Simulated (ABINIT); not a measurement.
# Quasiparticle gap of TlBr (Fm-3m) in ABINIT, part 3 of 3

How does a plane-wave GW calculation on TlBr (Fm-3m) run from the first input to the gap?

ABINIT 10.8.3; LDA and many-body steps on it, plane waves. Known limits of the many-body steps: not at the basis limit; no spin-orbit coupling.

So far. Step 3 (Bands along the symmetry lines): The gap is 1.958 eV, as in the run before at this level. Step 4 (Empty states on the mesh, 4×4×4 mesh, 81 bands): On this mesh the gap is 1.958 eV.

### 5. Screening, 4×4×4 mesh, 75 bands, screening to 108.8 eV

The RPA dielectric matrix is built and inverted for each q.

This step: RPA screening on LDA, plane waves, norm-conserving pseudopotentials.

Contents of run.abi:

```
acell 3*1.0 Angstrom
rprim 
  -0.000000000000 3.342041763500 3.342041763500
  3.342041763500 -0.000000000000 3.342041763500
  3.342041763500 3.342041763500 -0.000000000000
ntypat 2
znucl 81 35
natom 2
typat 1 2
xred 
  0.000000000000 0.000000000000 0.000000000000
  0.500000000000 0.500000000000 0.500000000000
pp_dirpath "pseudos"
pseudos "Tl.upf, Br.upf"
ecut 34
ngkpt 4 4 4
nshiftk 1
shiftk 0 0 0
kptopt 1
chksymbreak 0
istwfk *1
occopt 1
irdwfk 1
optdriver 3
nband 75
ecuteps 4
inclvkb 2
awtr 1
symchi 1
indata_prefix "in"
outdata_prefix "out"
tmpdata_prefix "tmp"
```

Command:

```
$ OMP_NUM_THREADS=1 mpirun -n 4 abinit run.abi > log
```

Numbers of over 12 decimals in the logs are rounded to 6 here.

Log:

```text
.Version 10.8.3 of ABINIT. v10.8.2 released Aug 2026.

 Symmetries : space group Fm -3 m (#225); Bravais cF (face-center cubic)
[... echo of the input left out ...]
== DATASET  1 ==================================================================
-   mpi_nproc: 4, omp_nthreads: 1 (-1 if OMP is not activated)

--- !DatasetInfo
iteration_state: {dtset: 1, }
dimensions: {natom: 2, nkpt: 8, mband: 75, nsppol: 1, nspinor: 1, nspden: 1, mpw: 4802, }
cutoff_energies: {ecut:  34.0, pawecutdg:  -1.0, }
electrons: {nelect:   3.80000000E+01, charge:   0.00000000E+00, occopt:   1.00000000E+00, tsmear:   1.00000000E-02, }

 SCREENING: Calculation of the susceptibility and dielectric matrices

 Based on a program developped by R.W. Godby, V. Olevano, G. Onida, and L. Reining.
 Incorporated in ABINIT by V. Olevano, G.-M. Rignanese, and M. Torrent.
.Using double precision arithmetic ; gwpc =  8

[... cell and pseudopotentials left out ...]
--------------------------------------------------------------------------------

 ==== K-mesh for the wavefunctions ====
 Number of points in the irreducible wedge :     8
[... list of points left out ...]
 Together with 48 symmetry operations and time-reversal symmetry
 yields    64 points in the full Brillouin Zone.

 ==== Q-mesh for the screening function ====
 Number of points in the irreducible wedge :     8
[... list of points left out ...]
 Together with 48 symmetry operations and time-reversal symmetry
 yields    64 points in the full Brillouin Zone.

 setmesh: FFT mesh size selected  =    32x   32x   32
          total number of points  =        32768

 vcoul_init : cutoff-mode = AUXILIARY_FUNCTION
 q-points for optical limit:   1
     1)      0.000010    0.000020    0.000030

- screening: taking advantage of time-reversal symmetry
- Maximum band index for partially occupied states nbvw = 19
- Remaining bands to be divided among processors   nbcw = 56
- Number of bands treated by each node ~14

 Number of electrons calculated from density =   38.0000; Expected =   38.0000
 average of density, n =  0.075426
 r_s =    1.4682
 omega_plasma =   26.4921 [eV]

 calculating chi0 at frequencies [eV] :
  1    0.000000E+00    0.000000E+00
  2    0.000000E+00    2.649209E+01

--------------------------------------------------------------------------------
  q-point number  1        q = ( 0.000000, 0.000000, 0.000000) [r.l.u.]
--------------------------------------------------------------------------------
[... chi0 elements left out ...]
 For q-point:  0.000010 0.000020 0.000030
  dielectric constant =   5.1706
  dielectric constant without local fields =   6.1415

  Average fulfillment of the sum rule on Im[epsilon] for q-point    1 :     45.33  [%]
[... wings left out ...]
  q-point number  2        q = ( 0.250000, 0.000000, 0.000000) [r.l.u.]
--------------------------------------------------------------------------------
[... chi0 elements left out ...]
  Average fulfillment of the sum rule on Im[epsilon] for q-point    2 :     59.18  [%]

 [... 6 further q-points ...]
```

It took 67 s on 4 MPI ranks of Intel Xeon Platinum 8259CL at 2.50GHz (Skylake/Cascade Lake), shared host; peak memory 1 GiB; 4.4 min of CPU time.

This step gave:

```
ε∞ with local fields, on this mesh, along the program's q direction : 5.171
the same without local fields                                       : 6.141
plasma frequency                                                    : 26.49 eV
plane waves in the screening matrix                                 : 181
```

Local fields lower ε∞ by 16 %.

### 6. Self-energy, 4×4×4 mesh, 75 bands, screening to 108.8 eV

The self-energy is evaluated for the states that the input lists, and the levels follow from it, in one-shot runs by the linearised quasiparticle equation.

This step: G0W0 on LDA, plane waves, norm-conserving pseudopotentials.

run.abi: that of step 5 with these lines changed.

```diff
@@ -23,8 +23,17 @@
 irdwfk 1
-optdriver 3
+optdriver 4
 nband 75
+gwcalctyp 0
+ecutsigx 34
+symsigma 1
+nkptgw 2
+kptgw 
+  0.5000000000 0.0000000000 0.0000000000
+  0.0000000000 0.0000000000 0.0000000000
+bdgw 
+  17 22
+  17 22
 ecuteps 4
-inclvkb 2
-awtr 1
-symchi 1
+irdscr 1
+ppmodel 1
 indata_prefix "in"
```

Log:

```text
.Version 10.8.3 of ABINIT. v10.8.2 released Aug 2026.

 Symmetries : space group Fm -3 m (#225); Bravais cF (face-center cubic)
[... echo of the input left out ...]
== DATASET  1 ==================================================================
-   mpi_nproc: 4, omp_nthreads: 1 (-1 if OMP is not activated)

--- !DatasetInfo
iteration_state: {dtset: 1, }
dimensions: {natom: 2, nkpt: 8, mband: 75, nsppol: 1, nspinor: 1, nspden: 1, mpw: 4802, }
cutoff_energies: {ecut:  34.0, pawecutdg:  -1.0, }
electrons: {nelect:   3.80000000E+01, charge:   0.00000000E+00, occopt:   1.00000000E+00, tsmear:   1.00000000E-02, }

 SIGMA: Calculation of the GW corrections

 Based on a program developped by R.W. Godby, V. Olevano, G. Onida, and L. Reining.
 Incorporated in ABINIT by V. Olevano, G.-M. Rignanese, and M. Torrent.
.Using double precision arithmetic ; gwpc =  8

[... cell and pseudopotentials left out ...]
--------------------------------------------------------------------------------

 ==== K-mesh for the wavefunctions ====
 Number of points in the irreducible wedge :     8
[... list of points left out ...]
 Together with 48 symmetry operations and time-reversal symmetry
 yields    64 points in the full Brillouin Zone.

 ==== Q-mesh for screening function ====
 Number of points in the irreducible wedge :     8
[... list of points left out ...]
 Together with 48 symmetry operations and time-reversal symmetry
 yields    64 points in the full Brillouin Zone.

 vcoul_init : cutoff-mode = AUXILIARY_FUNCTION
 q-points for optical limit:   1
     1)      0.000010    0.000020    0.000030
 setmesh: FFT mesh size selected  =    48x   48x   48
          total number of points  =       110592

 Number of electrons calculated from density =   38.0000; Expected =   38.0000
 average of density, n =  0.075426
 r_s =    1.4682
 omega_plasma =   26.4921 [eV]

 === KS Band Gaps ===
  >>>> For spin  1
   Minimum direct gap =   1.9578 [eV], located at k-point      :   0.5000  0.0000  0.0000
   Fundamental gap    =   1.9578 [eV], Top of valence bands at :   0.5000  0.0000  0.0000
                                       Bottom of conduction at :   0.5000  0.0000  0.0000
 SIGMA fundamental parameters:
 PLASMON POLE MODEL  1
 number of plane-waves for SigmaX                 4693
 number of plane-waves for SigmaC and W            181
 number of plane-waves for wavefunctions          4693
 number of bands                                    75
 number of independent spin polarizations            1
 number of spinorial components                      1
 number of k-points in IBZ                           8
 number of q-points in IBZ                           8
 number of symmetry operations                      48
 number of k-points in BZ                           64
 number of q-points in BZ                           64
 number of frequencies for dSigma/dE                 9
 frequency step for dSigma/dE [eV]                0.25
 number of omega for Sigma on real axis              0
 max omega for Sigma on real axis  [eV]           0.00
 zcut for avoiding poles [eV]                     0.10

 EPSILON^-1 parameters (SCR file):
 dimension of the eps^-1 matrix on file            181
 dimension of the eps^-1 matrix used               181
 number of plane-waves for wavefunctions          4693
 number of bands                                    75
 number of q-points in IBZ                           8
 number of frequencies                               2
 number of real frequencies                          1
 number of imag frequencies                          1

 matrix elements of self-energy operator (all in [eV])

 Perturbative Calculation

--- !SelfEnergy_ee
iteration_state: {dtset: 1, }
kpoint     : [   0.500,    0.000,    0.000, ]
spin       : 1
KS_gap     :    1.958
QP_gap     :    3.660
Delta_QP_KS:    1.702
data: !SigmaeeData |
     Band     E0 <VxcDFT>   SigX SigC(E0)      Z dSigC/dE  Sig(E)    E-E0       E
       17   0.802 -14.714 -19.423   3.030   0.790  -0.265 -16.041  -1.327  -0.525
       18   0.802 -14.714 -19.423   3.030   0.790  -0.265 -16.041  -1.327  -0.525
       19   2.208 -15.310 -18.369   1.891   0.807  -0.239 -16.252  -0.942   1.266
       20   4.166  -8.918  -5.172  -2.836   0.835  -0.198  -8.158   0.760   4.926
       21   6.224  -9.802  -5.384  -3.057   0.829  -0.206  -8.674   1.129   7.353
       22   6.224  -9.802  -5.384  -3.057   0.829  -0.206  -8.674   1.129   7.353

--- !SelfEnergy_ee
iteration_state: {dtset: 1, }
kpoint     : [   0.000,    0.000,    0.000, ]
spin       : 1
KS_gap     :    7.613
QP_gap     :   10.183
Delta_QP_KS:    2.571
data: !SigmaeeData |
     Band     E0 <VxcDFT>   SigX SigC(E0)      Z dSigC/dE  Sig(E)    E-E0       E
       17   0.640 -14.295 -18.994   3.040   0.787  -0.270 -15.601  -1.306  -0.666
       18   0.640 -14.295 -18.994   3.040   0.787  -0.270 -15.601  -1.306  -0.666
       19   0.640 -14.295 -18.994   3.040   0.787  -0.270 -15.601  -1.306  -0.666
       20   8.253 -11.012  -5.986  -3.471   0.814  -0.229  -9.747   1.265   9.518
       21   8.253 -11.012  -5.986  -3.471   0.814  -0.229  -9.747   1.265   9.518
       22   8.253 -11.012  -5.986  -3.471   0.814  -0.229  -9.747   1.265   9.518

== END DATASET(S) ==============================================================
================================================================================

 -outvars: echo values of variables after computation  --------
           etotal      0.0000000000E+00
            nband          75
             nkpt           8
          spgroup         225
 [... the other variables as echoed above ...]

 Calculation completed.
```

The job ended after 18 s (4 MPI ranks; peak memory 1.1 GiB).

Numbers from this step:

```
G0W0 gap on the points computed              : 3.66 eV
starting gap on the mesh                     : 1.958 eV
k of the valence top                         : 0.5, 0, 0
k of the conduction bottom                   : 0.5, 0, 0
Z at the valence top                         : 0.807
Z at the conduction bottom                   : 0.835
least direct G0W0 gap on the computed points : 3.66 eV
```

The gap on the mesh goes from 1.96 eV to 3.66 eV, a correction of +1.70 eV.

Limits: finite bands, cutoff and mesh; no spin-orbit coupling. v1 is the top filled band, c1 the lowest empty one. Levels before and after the correction, in eV, zero at the valence-band top of each column:

```
           conduction bottom  valence top
Kohn-Sham               1.96         0.00
     G0W0               3.66         0.00
```

```
                     level  energy (eV)
Kohn-Sham  (0.5 0 0) v3-v2       -1.407
Kohn-Sham     (0.5 0 0) v1        0.000
Kohn-Sham     (0.5 0 0) c1        1.958
Kohn-Sham  (0.5 0 0) c2-c3        4.016
     G0W0  (0.5 0 0) v3-v2       -1.791
     G0W0     (0.5 0 0) v1        0.000
     G0W0     (0.5 0 0) c1        3.660
     G0W0  (0.5 0 0) c2-c3        6.087
```

### 7. Where the time went

Times are wall times on 4 MPI ranks of Intel Xeon Platinum 8259CL at 2.50GHz (Skylake/Cascade Lake), shared host, good to a factor of about two.

```
                          step  time  share  memory (GiB)
                  ground state  44 s   18 %          0.39
bands along the symmetry lines  66 s   27 %          0.39
      empty states on the mesh  53 s   21 %          0.36
                     screening  67 s   27 %           1.0
                   self-energy  18 s    7 %           1.1
```

### 8. What came out

```
LDA gap              : 1.96 eV, direct
G0W0 gap on the mesh : 3.66 eV
GW settings          : 4×4×4 mesh, 75 bands, screening to 108.8 eV, Godby-Needs plasmon pole
known limits         : not at the basis limit; no spin-orbit coupling
```

What this shows: G0W0 moves the gap on the mesh from 1.96 eV to 3.66 eV (+1.70 eV), with Z of 0.81 and 0.83 at the edges. Local fields lower the RPA ε∞ on this mesh from 6.14 to 5.17. Only 2 of the mesh's irreducible points were corrected, so a valley elsewhere could overtake. Bands and cutoff are finite, so the gap is not at the basis limit. The miss can reach some tenths of an eV and take either sign; the mesh is an error of its own. In the G0W0 run levels were corrected at 2 k points alone, so a gap called «on the mesh» is the least over those, and an edge elsewhere would be missed. Where an edge is built on 6p states of lead, bismuth or thallium, scalar-relativistic gaps usually stand too wide, by a few tenths to over one eV. The many-body steps are scalar-relativistic: spin-orbit coupling is not in them.

[Paths, hosts, dates, memory and timing lines, banners, echoed tables and standing remarks are left out of the program output.]

[Logs are printed without paths, hosts, clocks, repeated set-up lines and the standing remarks that a program may print on its own settings, such as how far it seeks lower states.]

[Runs of the session that timed out or met a known fault of the program may be left out.]

[Hosts, paths, dates, database ids (printed as entryN), source tags and the programs' standing remarks are cut or masked in the printed files.]

[G0W0 gaps are taken among the corrected bands and points alone; a level outside them can change the order at an edge.]

[Where the unnamed code stands beside ABINIT at settings called matched, ABINIT's density can come from a denser mesh and the files from another edition; pairs whose starting gaps differed by over 0.03 eV were left out, so agreement reads better than it is.]
